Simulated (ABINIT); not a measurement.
## Quasiparticle gap of BaS (Fm-3m) in ABINIT

Wanted: ground state, empty states, screening and self-energy for BaS (Fm-3m).

Program: ABINIT 10.8.3. Level of theory: PBE and many-body steps on it, plane waves. Results are calculated unless marked as measured.

This is a report of a sequence of runs, with most program output left out.

## (1) The starting structure

The structure is cubic, space group Fm-3m (No. 225). Conventional cell: a = 6.388 Å, b = 6.388 Å, c = 6.388 Å, α = 90.00°, β = 90.00°, γ = 90.00°. Ba has 6 S at 3.19 Å nearest. Nearest to S lie 6 Ba at 3.19 Å. Farther neighbours and most contacts between anions are not listed.

The cell and positions come from the Crystallography Open Database and are kept as given unless a step says otherwise.

## (2) Ground state

This step: ABINIT 10.8.3; DFT, PBE with spin-orbit coupling, plane waves, norm-conserving pseudopotentials.

The ground-state density comes first.

Input file run.abi:

```
acell 3*1.0 Angstrom
rprim 
  0.000000000000 3.193750000000 3.193750000000
  3.193750000000 0.000000000000 3.193750000000
  3.193750000000 3.193750000000 0.000000000000
ntypat 2
znucl 56 16
natom 2
typat 1 2
xred 
  0.000000000000 0.000000000000 0.000000000000
  0.500000000000 0.500000000000 0.500000000000
pp_dirpath "pseudos"
pseudos "Ba.upf, S.upf"
ecut 20
nspinor 2
ngkpt 4 4 4
nshiftk 1
shiftk 0 0 0
kptopt 1
chksymbreak 0
nband 26
occopt 1
tolvrs 1e-10
nstep 60
prtwf 0
optforces 0
optstress 0
indata_prefix "in"
outdata_prefix "out"
tmpdata_prefix "tmp"
```

On the command line:

```sh
$ OMP_NUM_THREADS=1 mpirun -n 4 abinit run.abi > log
```

The job ended after 9.7 s (4 MPI ranks of Arm Neoverse V2, shared host; peak memory 0.29 GiB).

This step gave:

```
total energy               : -1069.2834 eV
gap                        : 2.095 eV
k of the valence top       : 0, 0, 0
k of the conduction bottom : 0.5, 0.5, 0
least direct gap           : 2.184 eV
```

The gap is indirect, with the least direct gap 0.09 eV higher.

## (3) Bands along the symmetry lines

Levels along a band path, at the cheap level, show where the edges lie and whether the meshes to come will hold them.

Input file run.abi:

```
acell 3*1.0 Angstrom
rprim 
  0.000000000000 3.193750000000 3.193750000000
  3.193750000000 0.000000000000 3.193750000000
  3.193750000000 3.193750000000 0.000000000000
ntypat 2
znucl 56 16
natom 2
typat 1 2
xred 
  0.000000000000 0.000000000000 0.000000000000
  0.500000000000 0.500000000000 0.500000000000
pp_dirpath "pseudos"
pseudos "Ba.upf, S.upf"
ecut 20
nspinor 2
iscf -2
irdden 1
kptopt 0
nkpt 26
kpt 
  0.00000000 0.00000000 0.00000000
  0.12500000 0.00000000 0.12500000
  0.25000000 0.00000000 0.25000000
  0.37500000 0.00000000 0.37500000
  0.50000000 0.00000000 0.50000000
  0.53125000 0.06250000 0.53125000
  0.56250000 0.12500000 0.56250000
  0.59375000 0.18750000 0.59375000
  0.62500000 0.25000000 0.62500000
  0.37500000 0.37500000 0.75000000
  0.28125000 0.28125000 0.56250000
  0.18750000 0.18750000 0.37500000
  0.09375000 0.09375000 0.18750000
  0.00000000 0.00000000 0.00000000
  0.12500000 0.12500000 0.12500000
  0.25000000 0.25000000 0.25000000
  0.37500000 0.37500000 0.37500000
  0.50000000 0.50000000 0.50000000
  0.50000000 0.43750000 0.56250000
  0.50000000 0.37500000 0.62500000
  0.50000000 0.31250000 0.68750000
  0.50000000 0.25000000 0.75000000
  0.50000000 0.18750000 0.68750000
  0.50000000 0.12500000 0.62500000
  0.50000000 0.06250000 0.56250000
  0.50000000 0.00000000 0.50000000
istwfk *1
nband 32
nbdbuf 6
tolwfr 1e-08
nstep 40
prtwf 0
prtvol 0
indata_prefix "in"
outdata_prefix "out"
tmpdata_prefix "tmp"
```

Wall time 17 s (4 MPI ranks); peak memory 0.3 GiB.

This step gave:

```
gap                        : 2.095 eV
k of the valence top       : 0, 0, 0
k of the conduction bottom : 0.5, 0, 0.5
least direct gap           : 2.184 eV
```

The gap is 2.095 eV, as in the run before at this level.

Electronic bands along the path, in eV, zero at the top of the highest filled band; v1 is the highest filled band, c1 the lowest empty one:

```csv
point,v4,v3,v2,v1,c1,c2,c3,c4
Γ,0.00,0.00,0.00,0.00,3.58,3.58,3.83,3.83
halfway,-0.27,-0.27,-0.14,-0.14,2.78,2.78,4.68,4.68
X,-0.23,-0.23,-0.09,-0.09,2.09,2.09,5.92,5.92
halfway,-0.43,-0.43,-0.28,-0.28,2.43,2.43,6.28,6.28
U,-0.64,-0.64,-0.54,-0.54,3.27,3.27,5.92,5.92
jump to K,-0.64,-0.64,-0.54,-0.54,3.27,3.27,5.92,5.92
halfway,-0.91,-0.91,-0.36,-0.36,4.04,4.04,4.69,4.69
Γ,0.00,0.00,0.00,0.00,3.58,3.58,3.83,3.83
halfway,-0.68,-0.68,-0.63,-0.63,4.07,4.07,4.72,4.72
L,-1.12,-1.12,-1.09,-1.09,5.53,5.53,5.61,5.61
halfway,-0.89,-0.89,-0.80,-0.80,4.65,4.65,4.84,4.84
W,-0.58,-0.58,-0.44,-0.44,4.23,4.23,4.27,4.27
halfway,-0.55,-0.55,-0.31,-0.31,2.74,2.74,6.08,6.08
X,-0.23,-0.23,-0.09,-0.09,2.09,2.09,5.92,5.92
```

## (4) Empty states on the mesh, 4×4×4 mesh, 84 bands

The sums over transitions need many empty states on a uniform mesh; this step solves for them.

Input file run.abi:

```
acell 3*1.0 Angstrom
rprim 
  0.000000000000 3.193750000000 3.193750000000
  3.193750000000 0.000000000000 3.193750000000
  3.193750000000 3.193750000000 0.000000000000
ntypat 2
znucl 56 16
natom 2
typat 1 2
xred 
  0.000000000000 0.000000000000 0.000000000000
  0.500000000000 0.500000000000 0.500000000000
pp_dirpath "pseudos"
pseudos "Ba.upf, S.upf"
ecut 20
nspinor 2
ngkpt 4 4 4
nshiftk 1
shiftk 0 0 0
kptopt 1
chksymbreak 0
iscf -2
irdden 1
istwfk *1
nband 84
nbdbuf 6
tolwfr 1e-09
nstep 60
prtvol 0
indata_prefix "in"
outdata_prefix "out"
tmpdata_prefix "tmp"
```

The job ended after 22 s (4 MPI ranks; peak memory 0.3 GiB; 88 s of CPU time).

This step gave:

```yaml
gap: 2.095 eV
k_of_the_valence_top: 0, 0, 0
k_of_the_conduction_bottom: 0.5, 0.5, 0
least_direct_gap: 2.184 eV
k_points_computed: 8
lowest_point_of_the_top_converged_band_above_the_valence_top: 28.03 eV
```

On this mesh the gap is 2.095 eV.

## (5) Screening, 4×4×4 mesh, 78 bands, screening to 98 eV

The RPA dielectric matrix is built and inverted for each q.

This step: RPA screening on PBE with spin-orbit coupling, plane waves, norm-conserving pseudopotentials.

run.abi, as its differences from that of step 4:

```diff
@@ -21,10 +21,11 @@
 chksymbreak 0
-iscf -2
-irdden 1
 istwfk *1
-nband 84
-nbdbuf 6
-tolwfr 1e-09
-nstep 60
-prtvol 0
+occopt 1
+irdwfk 1
+optdriver 3
+nband 78
+ecuteps 3.6
+inclvkb 0
+awtr 1
+symchi 1
 indata_prefix "in"
```

It took 26 s on 4 MPI ranks; peak memory 0.82 GiB.

This step gave:

```
ε∞ with local fields, on this mesh, along the program's q direction : 5.036
the same without local fields                                       : 6.033
plasma frequency                                                    : 18.40 eV
plane waves in the screening matrix                                 : 137
```

Local fields lower ε∞ by 17 %.

## (6) Self-energy, 4×4×4 mesh, 78 bands, screening to 98 eV

The self-energy is evaluated for the states that the input lists, and the levels follow from it, in one-shot runs by the linearised quasiparticle equation.

This step: G0W0 on PBE with spin-orbit coupling, plane waves, norm-conserving pseudopotentials.

run.abi, as its differences from that of step 5:

```diff
@@ -24,8 +24,17 @@
 irdwfk 1
-optdriver 3
+optdriver 4
 nband 78
+gwcalctyp 0
+ecutsigx 20
+symsigma 0
+nkptgw 2
+kptgw 
+  0.0000000000 0.0000000000 0.0000000000
+  0.5000000000 0.5000000000 0.0000000000
+bdgw 
+  13 22
+  13 20
 ecuteps 3.6
-inclvkb 0
-awtr 1
-symchi 1
+irdscr 1
+ppmodel 1
 indata_prefix "in"
```

The job ended after 50 s (4 MPI ranks; peak memory 0.76 GiB).

This step gave:

- G0W0 gap on the points computed: 3.214 eV
- starting gap on the mesh: 2.095 eV
- k of the valence top: 0, 0, 0
- k of the conduction bottom: 0.5, 0.5, 0
- Z at the valence top: 0.772
- Z at the conduction bottom: 0.828
- least direct G0W0 gap on the computed points: 3.321 eV

The gap on the mesh goes from 2.09 eV to 3.21 eV, a correction of +1.12 eV.

Limits: finite bands, cutoff and mesh; screening head approximate. v1 is the top filled band, c1 the lowest empty one. The levels before and after the correction (eV, zero at the valence-band top of each column):

```csv
,conduction bottom,valence top
Kohn-Sham,2.09,0.00
G0W0,3.21,0.00
```

```csv
,level,energy (eV)
Kohn-Sham,Γ v3-v1,0.000
Kohn-Sham,Γ c1-c2,3.580
Kohn-Sham,Γ c3,3.832
Kohn-Sham,(0.5 0.5 0) v3,-0.232
Kohn-Sham,(0.5 0.5 0) v2-v1,-0.090
Kohn-Sham,(0.5 0.5 0) c1-c2,2.095
Kohn-Sham,(0.5 0.5 0) c3,5.920
G0W0,Γ v3-v1,-0.003
G0W0,Γ c1-c2,4.634
G0W0,Γ c3,5.260
G0W0,(0.5 0.5 0) v3,-0.254
G0W0,(0.5 0.5 0) v2-v1,-0.107
G0W0,(0.5 0.5 0) c1-c2,3.214
G0W0,(0.5 0.5 0) c3,7.810
```

## (7) Where the time went

Times are wall times on 4 MPI ranks of Arm Neoverse V2, shared host, good to a factor of about two.

```csv
step,time,share,memory (GiB)
ground state,9.7 s,8 %,0.29
bands along the symmetry lines,17 s,13 %,0.3
empty states on the mesh,22 s,18 %,0.3
screening,26 s,21 %,0.82
self-energy,50 s,40 %,0.76
```

## (8) Summary of results

```json
{
  "PBE gap": "2.09 eV, indirect",
  "G0W0 gap on the mesh": "3.21 eV",
  "GW settings": "4×4×4 mesh, 78 bands, screening to 98 eV, Godby-Needs plasmon pole",
  "known limits": "not at the basis limit; screening head approximate"
}
```

**Reading.** G0W0 moves the gap on the mesh from 2.09 eV to 3.21 eV (+1.12 eV), with Z of 0.77 and 0.83 at the edges. Local fields lower the RPA ε∞ on this mesh from 6.03 to 5.04. Only 2 of the mesh's irreducible points were corrected, so a valley elsewhere could overtake. The dearest step here is «self-energy». Bands and cutoff are finite, so the gap is not at the basis limit. The miss can reach some tenths of an eV and take either sign; the mesh is an error of its own. In the G0W0 run levels were corrected at 2 k points alone, so a gap called «on the mesh» is the least over those, and an edge elsewhere would be missed. The long-wavelength limit of the screening leaves out the non-local commutator, which shifts ε∞.

[Paths, hosts, dates, memory and timing lines, banners, echoed tables and standing remarks are left out of the program output.]

[Logs are printed without paths, hosts, clocks, repeated set-up lines and the standing remarks that a program may print on its own settings, such as how far it seeks lower states.]

[Runs of the session that timed out or met a known fault of the program may be left out.]

[Hosts, paths, dates, database ids (printed as entryN), source tags and the programs' standing remarks are cut or masked in the printed files.]

[G0W0 gaps are taken among the corrected bands and points alone; a level outside them can change the order at an edge.]

[Where the unnamed code stands beside ABINIT at settings called matched, ABINIT's density can come from a denser mesh and the files from another edition; pairs whose starting gaps differed by over 0.03 eV were left out, so agreement reads better than it is.]
